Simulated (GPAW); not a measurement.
# BaO: what the settings do to the optical spectrum, part 2 of 2

Aim: to see which settings the spectrum of BaO depends on, and what each costs. The cell comes from an older database entry, whose edges can differ from later determinations, mostly by under a per cent.

GPAW 26.7.0; DFT, PBE, plane-wave PAW (GPAW data sets), scalar-relativistic, RPA, optical limit.

So far, electronic dielectric constant ε∞, mean over x, y and z (by symmetry where fewer were run): step 3 (dielectric function, RPA) 4.09.

The database entry behind the starting cell differs from later determinations by our own check (about 0.7 % short), so it need not match the best structure at ambient conditions.

**7. Scissors of 1.6 eV**

Input file df.py:

```python
from gpaw.response.df import DielectricFunction

df = DielectricFunction('full.gpw', frequencies={'type': 'nonlinear', 'domega0': 0.03, 'omega2': 8},
                        ecut=50,
                        eta=0.15,
                        nbands=40,
                        eshift=1.6,
                        txt='df.txt')
for direction in ['x']:
    df.get_dielectric_function(xc='RPA', direction=direction, filename=f'df_{direction}.csv')
```

Started as:

```sh
$ OMP_NUM_THREADS=1 python df.py
```

Numbers of over 12 decimals in the logs are rounded to 6 here.

Log:

```text
Using integrator: PointIntegrator
NonLinearFrequencyDescriptor(from 0.000 to 70.275 eV, 506 points)
Nonperiodic BCs:  [False False False]
Using integrator: PointIntegrator
NonLinearFrequencyDescriptor(from 0.000 to 70.275 eV, 506 points)
Nonperiodic BCs:  [False False False]

Calculating chi0 body with:
    Ground state adapter containing:
    Number of spins: 1
    Number of kpoints: 1331
    Number of irreducible kpoints: 56
    Number of completely occupied states: 8
    Number of partially occupied states: 8

    Linear response parametrization:
    q_c: [0.0, 0.0, 0.0]
[...]
Calculating chi0 optical extensions with:
    Ground state adapter containing:
    Number of spins: 1
    Number of kpoints: 1331
    Number of irreducible kpoints: 56
    Number of completely occupied states: 8
    Number of partially occupied states: 8

    Linear response parametrization:
    Number of frequency points: 506
    Planewave cutoff: 50.0
    Number of bands: 40
    Number of planewaves: 27
    Broadening (eta): 0.15
Integrating chi0 head and wings.

Symmetries of q_c:
    Direct symmetries (Uq -> q): 48
    Indirect symmetries (TUq -> q): 0
In total 48 allowed symmetries.

56 groups of equivalent kpoints. 95.792637% reduction.

Integral kind: spectral function wings
```

The job ended after 11 s (1 thread of Arm Neoverse V1, shared host; peak memory 0.24 GiB).

Numbers from this step:

```
electronic dielectric constant ε∞, mean over x, y and z (by symmetry where fewer were run) : 3.558
main peak of Im epsilon, first axis                                                        : 9.209 eV
```

The runs together. Table of Im ε by photon energy; read off at these points:

| photon energy (eV) | base run | scissors of 1.6 eV |
| --- | --- | --- |
| 0.00 | 0 | 0 |
| 0.50 | 0.0132 | 0.00524 |
| 1.00 | 0.0300 | 0.0109 |
| 1.50 | 0.0605 | 0.0175 |
| 2.00 | 0.200 | 0.0261 |
| 2.50 | 0.779 | 0.0388 |
| 3.00 | 0.862 | 0.0626 |
| 3.50 | 0.806 | 0.149 |
| 4.00 | 1.21 | 0.597 |
| 4.50 | 1.64 | 0.732 |
| 5.00 | 1.82 | 0.887 |
| 5.50 | 2.13 | 1.24 |
| 6.00 | 3.12 | 1.31 |
| 6.50 | 4.45 | 1.65 |
| 6.66 | 4.85 | 1.99 |
| 7.00 | 4.23 | 2.10 |
| 7.50 | 5.53 | 3.23 |
| 7.61 | 5.80 | 3.12 |
| 8.00 | 5.20 | 4.33 |
| 8.50 | 4.22 | 4.10 |
| 9.00 | 3.47 | 5.00 |
| 9.22 | 3.39 | 5.80 |
| 9.50 | 2.87 | 5.66 |
| 10.00 | 2.14 | 4.27 |
| 10.50 | 1.38 | 3.44 |
| 11.00 | 0.971 | 3.10 |
| 11.50 | 0.659 | 2.39 |
| 12.00 | 0.976 | 1.49 |
| 12.50 | 1.27 | 1.01 |
| 13.00 | 1.23 | 0.692 |
| 13.17 | 1.52 | 0.658 |
| 13.50 | 1.23 | 0.848 |

ε∞ goes from 4.09 to 3.56 and the main peak goes from 7.61 to 9.21 eV, at about the same cost with the bands' step included (this step alone took 11 s, against 11 s).

**8. Scissors of 2 eV**

Edit df.py of step 7 so:

```diff
@@ -6,3 +6,3 @@
                         nbands=40,
-                        eshift=1.6,
+                        eshift=2.0,
                         txt='df.txt')
```

Started as:

```sh
$ OMP_NUM_THREADS=1 python df.py
```

Log:

```text
Using integrator: PointIntegrator
NonLinearFrequencyDescriptor(from 0.000 to 70.275 eV, 506 points)
Nonperiodic BCs:  [False False False]
Using integrator: PointIntegrator
NonLinearFrequencyDescriptor(from 0.000 to 70.275 eV, 506 points)
Nonperiodic BCs:  [False False False]

Calculating chi0 body with:
    Ground state adapter containing:
    Number of spins: 1
    Number of kpoints: 1331
    Number of irreducible kpoints: 56
    Number of completely occupied states: 8
    Number of partially occupied states: 8

    Linear response parametrization:
    q_c: [0.0, 0.0, 0.0]
[...]
Calculating chi0 optical extensions with:
    Ground state adapter containing:
    Number of spins: 1
    Number of kpoints: 1331
    Number of irreducible kpoints: 56
    Number of completely occupied states: 8
    Number of partially occupied states: 8

    Linear response parametrization:
    Number of frequency points: 506
    Planewave cutoff: 50.0
    Number of bands: 40
    Number of planewaves: 27
    Broadening (eta): 0.15
Integrating chi0 head and wings.

Symmetries of q_c:
    Direct symmetries (Uq -> q): 48
    Indirect symmetries (TUq -> q): 0
In total 48 allowed symmetries.

56 groups of equivalent kpoints. 95.792637% reduction.

Integral kind: spectral function wings
```

Wall time 11 s (1 thread); peak memory 0.24 GiB.

Read-outs, printed or worked out from the files:

| Property | Result |
| --- | --- |
| electronic dielectric constant ε∞, mean over x, y and z (by symmetry where fewer were run) | 3.458 |
| main peak of Im epsilon, first axis | 9.608 eV |

The runs together. The Im ε by photon energy; read off at these points:

| photon energy (eV) | base run | scissors of 2 eV |
| --- | --- | --- |
| 0.00 | 0 | 0 |
| 0.50 | 0.0132 | 0.00441 |
| 1.00 | 0.0300 | 0.00911 |
| 1.50 | 0.0605 | 0.0145 |
| 2.00 | 0.200 | 0.0210 |
| 2.50 | 0.779 | 0.0299 |
| 3.00 | 0.862 | 0.0438 |
| 3.50 | 0.806 | 0.0721 |
| 4.00 | 1.21 | 0.211 |
| 4.50 | 1.64 | 0.791 |
| 5.00 | 1.82 | 0.875 |
| 5.50 | 2.13 | 0.819 |
| 6.00 | 3.12 | 1.22 |
| 6.50 | 4.45 | 1.66 |
| 6.66 | 4.85 | 1.76 |
| 7.00 | 4.23 | 1.83 |
| 7.50 | 5.53 | 2.15 |
| 7.61 | 5.80 | 2.38 |
| 8.00 | 5.20 | 3.14 |
| 8.50 | 4.22 | 4.47 |
| 9.00 | 3.47 | 4.23 |
| 9.50 | 2.87 | 5.53 |
| 9.62 | 2.58 | 5.80 |
| 10.00 | 2.14 | 5.21 |
| 10.50 | 1.38 | 4.24 |
| 11.00 | 0.971 | 3.49 |
| 11.50 | 0.659 | 2.88 |
| 12.00 | 0.976 | 2.15 |
| 12.50 | 1.27 | 1.39 |
| 13.00 | 1.23 | 0.981 |
| 13.17 | 1.52 | 0.829 |
| 13.50 | 1.23 | 0.662 |

ε∞ goes from 4.09 to 3.46 and the main peak goes from 7.61 to 9.61 eV, at about the same cost with the bands' step included (this step alone took 11 s, against 11 s).

**9. Runs side by side**

Times include the step that made the bands; memory is that of the last step alone.

Times are for 1 thread of Arm Neoverse V1, shared host. The runs compared:

| no. | run | electronic dielectric constant ε∞, mean over x, y and z (by symmetry where fewer were run) | main peak of Im epsilon, first axis (eV) | time | memory (GiB) |
| --- | --- | --- | --- | --- | --- |
| 1 | dielectric function, RPA | 4.091 | 7.608 | 91 s | 0.24 |
| 2 | scissors of 0.4 eV | 3.932 | 8.003 | 91 s | 0.24 |
| 3 | scissors of 0.8 eV | 3.792 | 8.402 | 91 s | 0.24 |
| 4 | scissors of 1.2 eV | 3.669 | 8.805 | 91 s | 0.24 |
| 5 | scissors of 1.6 eV | 3.558 | 9.209 | 91 s | 0.24 |
| 6 | scissors of 2 eV | 3.458 | 9.608 | 91 s | 0.24 |

**10. What came out**

```json
{
 "electronic dielectric constant ε∞, mean over x, y and z (by symmetry where fewer were run) (RPA)": "4.09",
 "main peak of Im epsilon, first axis": "7.61 eV",
 "centre of weight of the strongest loss peak in the window, first axis": "10.9 eV"
}
```

**Reading.** ε∞ moves most in “scissors of 2 eV” (-15 %), “scissors of 1.6 eV” (-13 %) and “scissors of 1.2 eV” (-10 %). On the mesh the gap is 1.98 eV and the least direct gap 2.07 eV, so on this mesh the band edges lie at different points. Across the runs of step 9 the electronic dielectric constant ε∞, mean over x, y and z (by symmetry where fewer were run) runs from 3.46 (scissors of 2 eV) to 4.09 (dielectric function, RPA). Excitons and phonon-assisted transitions are missing; PBE gaps are as a rule too small, which pulls the onset down and ε∞ up. Spin-orbit coupling is left out although heavy atoms are present. The sum runs over mesh points, so small or evenly spaced maxima can still be ripples of the mesh. In this version of GPAW the matrix elements of the optical limit are incomplete, which can lower ε − 1 by up to a tenth where first-row anions or d states rule, and shift it by more in d metals.

[Machine, clock and banner lines and Python warnings are left out of the logs.]

[Logs are printed without paths, hosts, clocks, repeated set-up lines and the standing remarks that a program may print on its own settings, such as how far it seeks lower states.]

[Hosts, paths, dates, database ids (printed as entryN), source tags and the programs' standing remarks are cut or masked in the printed files.]
